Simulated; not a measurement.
# From HSE06 to G0W0: Ga2O3 (C2/m)

Aim: the quasiparticle gap of Ga2O3 (C2/m), starting from HSE06.

Method: HSE06, then G0W0 on it, plane waves, PAW.

**The experiments to reproduce.**

- Gap 4.65 eV: direct optical gap from Tauc extrapolation, as-deposited; optical transmittance, Tauc plot; film (polycrystalline sputtered film, about 164 nm, on sapphire, not annealed) on Al2O3 (0006) (“Effects of Post Annealing on Electrical Performance of Polycrystalline Ga2O3 Photodetector on Sapphire”, 2020, pmc:7206477).

- Gap 4.88 eV: optical direct gap from Tauc plot; optical transmission, Tauc plot; film (as-deposited 50 nm PLD film, (-201) oriented) on c-plane sapphire (“beta-phase (AlxGa1-x)2O3 thin film with Al composition more than 70%”, 2020, arxiv:2005.05799).

- Gap 4.5 eV: optical absorption edge from ellipsometry; spectroscopic ellipsometry; film (oxidised 75 nm GaSe layer, annealed at 800 C in oxygen) on Al2O3 (“Thin Ga2O3 Layers by Thermal Oxidation of van der Waals GaSe Nanostructures for Ultraviolet Photon Sensing”, 2024, pmc:11320379).

- Gap 4.98 eV: direct optical gap from Tauc plot, film annealed at 900 C; UV-Vis transmission and reflection, Tauc plot; film (80 nm PE-ALD film on sapphire, annealed in O2 at 900 C for 15 min) on sapphire (“Investigation of Ga2O3-Based Deep Ultraviolet Photodetectors Using Plasma-Enhanced Atomic Layer Deposition System”, 2020, pmc:7662978).

- Gap 5.04 eV: direct optical gap from Tauc plot; UV-vis transmittance; 300 K; film (two-step MBE film, (-201) oriented) on c-sapphire (“Structural and surface characterizations of 2D β-In2Se3/3D β-Ga2O3 heterostructures grown on c-Sapphire substrates by molecular beam epitaxy”, 2024, pmc:10907755).

This is a selection; 6 further reports are not listed.

This is a report of a sequence of runs, with most program output left out.

In doubt: masses and optical values from hybrid runs of this build are listed as unsure (step 3), which bears on the screening that GW takes from such a start.

## (1) The starting structure

The structure is monoclinic, space group C2/m (No. 12). Conventional cell: a = 12.214 Å, b = 3.037 Å, c = 5.798 Å, α = 90.00°, β = 103.83°, γ = 90.00°. Nearest to Ga lie 4 O at 1.83 to 1.86 Å. Nearest to Ga lie 6 O at 1.94 to 2.07 Å. Nearest to O lie 3 Ga at 1.83 to 1.94 Å. Nearest to O lie 4 Ga at 1.86 to 2.07 Å. Nearest to O lie 3 Ga at 1.83 to 1.94 Å. Farther neighbours and most contacts between anions are not listed.

The cell and positions come from the Crystallography Open Database and are kept as given unless a step says otherwise. The default PAW set here is soft_2. Its files were made with PBE.

## (2) HSE06 levels on the mesh and at the corners of the zone

The screened hybrid is the usual rung above semilocal functionals: a quarter of exact exchange, cut off beyond a few ångström.

This step: DFT, HSE06, plane waves, PAW.

File input.yaml:

```yaml
crystal:
  lattice:
    - [6.107, -1.51855, 0.0]
    - [6.107, 1.51855, 0.0]
    - [-1.3859888959, 0.0, 5.630008738]
  atoms:
    - { symbol: Ga, position: [0.0905, 0.0905, 0.7946] }
    - { symbol: Ga, position: [0.9095, 0.9095, 0.2054] }
    - { symbol: Ga, position: [0.65866, 0.65866, 0.31402] }
    - { symbol: Ga, position: [0.34134, 0.34134, 0.68598] }
    - { symbol: O, position: [0.1645, 0.1645, 0.1098] }
    - { symbol: O, position: [0.8355, 0.8355, 0.8902] }
    - { symbol: O, position: [0.1733, 0.1733, 0.5632] }
    - { symbol: O, position: [0.8267, 0.8267, 0.4368] }
    - { symbol: O, position: [0.4959, 0.4959, 0.2566] }
    - { symbol: O, position: [0.5041, 0.5041, 0.7434] }
kpoints:
  mp_grid: { grid: [6, 6, 4] }
  band_path:
    path:
      - [0.0, 0.0, 0.0]
      - [-0.2663944, 0.2663944, 0.0]
      - [-0.7336056, -0.2663944, 0.0]
      - [-0.5, -0.5, 0.0]
      - [-0.5, -0.5, 0.5]
      - [-0.74186107, -0.25813893, 0.5]
      - [-0.25813893, 0.25813893, 0.5]
      - [0.0, 0.0, 0.5]
      - [-0.548372214, -0.451627786, 0.5]
    npoints: 1
hamiltonian:
  xc: hse06
scf:
  occupations: { method: fixed }
  n_extra_bands: 7
output:
  eigenvalues: true
```

Started as:

```bash
> dft run input.yaml --threads 3 --pin off --max-ram 92160MiB --backend cuda --events-out ev --progress --plain --runs-dir out --devices 1 --max-vram 13GiB  # rebuilt from the run's record
```

Wall time 57 s (1 × NVIDIA H100 80GB HBM3 (shared by 6 runs) with 3 threads of AMD EPYC 7R13 (Zen 3), shared host); peak memory 2.5 GiB.

This step gave:

| Quantity | Value |
| --- | --- |
| gap | 4.243 eV |
| valence top at | k = (-0.548, -0.452, 0.500) |
| conduction bottom at | Γ |
| least direct gap | 4.260 eV |
| exact-exchange fraction | 0.25 |

The gap is indirect, with the least direct gap 0.017 eV higher.

## (3) G0W0 on the 6×6×4 mesh

G0W0 replaces the xc potential by the self-energy, built once from these orbitals. Only a window of levels is corrected, while the sums run over the empty bands that the input names.

This step: G0W0 on HSE06, plane waves, PAW.

input.yaml, the sections that differ from step 2:

```yaml
kpoints:
  mp_grid: { grid: [6, 6, 4] }
scf:
  occupations: { method: fixed }
gw:
  n_empty_bands: 572
  ecut_chi: 180.0
  qp_bands: [v3, c3]
  qp_kpoints: band_edges
  screening: { model: contour_deformation }
# crystal, hamiltonian: as in step 2
# output: removed
```

The job ended after 12 min (1 × NVIDIA H100 80GB HBM3 (shared by 6 runs) with 3 threads; peak memory 5.7 GiB; 19 min of CPU time).

Numbers from this step:

```
bands summed                                 : 616
RPA ε∞ on this mesh (eigenvalues)            : 3.102, 3.182, 3.225
plane waves in the screening matrix          : 577
q-points in the mesh                         : 144
G0W0 gap on the mesh                         : 5.194 eV
k of the valence top                         : 0, 0, 0
k of the conduction bottom                   : 0, 0, 0
starting gap on the mesh                     : 4.260 eV
Z at the valence top                         : 0.8026
Z at the conduction bottom                   : 0.8581
least direct G0W0 gap on the computed points : 5.194 eV
```

The gap on the mesh goes from 4.26 eV to 5.19 eV, a correction of +0.93 eV. Between the two edge states, bare exchange in place of the xc potential would open the gap by 8.65 eV, and correlation takes back 7.71 eV.

Limits: finite bands, cutoff and mesh; no spin-orbit coupling. v1 is the top filled band, c1 the lowest empty one. The levels before and after the correction (eV, zero at the valence-band top of each column):

```csv
,conduction bottom,valence top
HSE06,4.26,0.00
G0W0,5.19,0.00
```

```csv
,level,occupation,energy (eV)
HSE06,Γ v3,2,-0.459
HSE06,Γ v2,2,-0.236
HSE06,Γ v1,2,0.000
HSE06,Γ c1,0,4.260
HSE06,Γ c2,0,7.763
HSE06,Γ c3,0,8.691
G0W0,Γ v3,2,-0.483
G0W0,Γ v2,2,-0.240
G0W0,Γ v1,2,0.000
G0W0,Γ c1,0,5.194
G0W0,Γ c2,0,8.824
G0W0,Γ c3,0,9.598
```

Mean over the mesh in bins of 0.25 1/Å. The static inverse dielectric function, diagonal by length of q+G:

length of q+G (Å⁻¹), static inverse dielectric function, diagonal and a bar from the least value:
```
     0.31      0.333 
     0.51      0.359 #
     0.77      0.400 ###
     1.01      0.448 #####
     1.26      0.497 ########
     1.51      0.546 ##########
     1.76      0.596 ############
     2.00      0.641 ##############
     2.25      0.684 ################
     2.50      0.724 ##################
     2.76      0.761 ####################
     3.01      0.792 #####################
     3.26      0.819 #######################
     3.50      0.842 ########################
     3.75      0.861 #########################
     4.00      0.878 #########################
     4.25      0.894 ##########################
     4.50      0.907 ###########################
     4.75      0.919 ###########################
     5.00      0.930 ############################
     5.25      0.940 ############################
     5.50      0.948 #############################
     5.75      0.956 #############################
     6.00      0.963 #############################
     6.25      0.969 ##############################
     6.50      0.974 ##############################
     6.75      0.978 ##############################
```

The parts of the quasiparticle energy at the two band edges (eV; QP = start + Σx + Σc − Vxc):

```csv
run,edge,start,Σx,Σc,Vxc,Z,QP
G0W0,valence top,6.91,-27.71,4.12,-23.25,0.80,6.58
G0W0,conduction bottom,11.17,-11.57,-3.59,-15.76,0.86,11.77
```

For a hybrid start, Vxc holds its share of exact exchange.

The mesh misses an edge: the HSE06 gap is 4.26 eV on it and 4.24 eV over the chosen points and its own mesh together. Taking the shift of +0.93 eV as rigid gives 5.18 eV for the zone.

## (4) What came out

```yaml
hse06_gap: 4.24 eV, indirect (only 17 meV under the direct gap)
g0w0_gap_on_the_mesh: 5.19 eV, from k = Γ to k = Γ
g0w0_gap_over_the_zone_rigid_shift: 5.18 eV
gw_settings: 6×6×4 mesh, 572 empty bands, screening to 180 eV
known_limits: not at the basis limit; no spin-orbit coupling
```

In words: The correction moves the gap on the mesh from 4.26 eV to 5.19 eV (+0.93 eV): the valence edge shifts by −0.33 eV and the conduction edge by +0.60 eV on the run's own scale. Z is 0.80 and 0.86 at the edges, as usual for well-defined quasiparticles. The GW step took 12 min, about 12 times the 57 s of the HSE06 step. Bands and cutoff are finite, so the gap is not at the basis limit. The miss can reach some tenths of an eV and take either sign; the mesh is an error of its own. Against experiment, by G0W0@HSE06: the direct gap of 5.19 eV lies +0.54 eV from the measured 4.65 eV (direct, on Al2O3 (0006), 2020); the direct gap of 5.19 eV lies +0.31 eV from the measured 4.88 eV (direct, on c-plane sapphire, 2020); the gap of 5.18 eV lies +0.68 eV from the measured 4.5 eV (optical, on Al2O3, 2024); the direct gap of 5.19 eV lies +0.21 eV from the measured 4.98 eV (direct, on sapphire, 2020); the direct gap of 5.19 eV lies +0.15 eV from the measured 5.04 eV (direct, 300 K, on c-sapphire, 2024). An exciton line or allowed optical edge lies below the quasiparticle gap by the binding energy; a forbidden edge can push the onset above it. The calculation has static nuclei and no excitons; a measured gap holds zero-point and thermal motion, which mostly lowers it. The many-body steps are scalar-relativistic: spin-orbit coupling is not in them.

[Paths, hosts, dates, memory and timing lines, banners, echoed tables and standing remarks are left out of the program output.]

[Logs are printed without paths, hosts, clocks, repeated set-up lines and the standing remarks that a program may print on its own settings, such as how far it seeks lower states.]

[Runs of the session that timed out or met a known fault of the program may be left out.]

[Cells called generated may have been cut or substituted from an entry of the Crystallography Open Database or the Materials Project.]

[Hosts, paths, dates, database ids (printed as entryN), source tags and the programs' standing remarks are cut or masked in the printed files.]
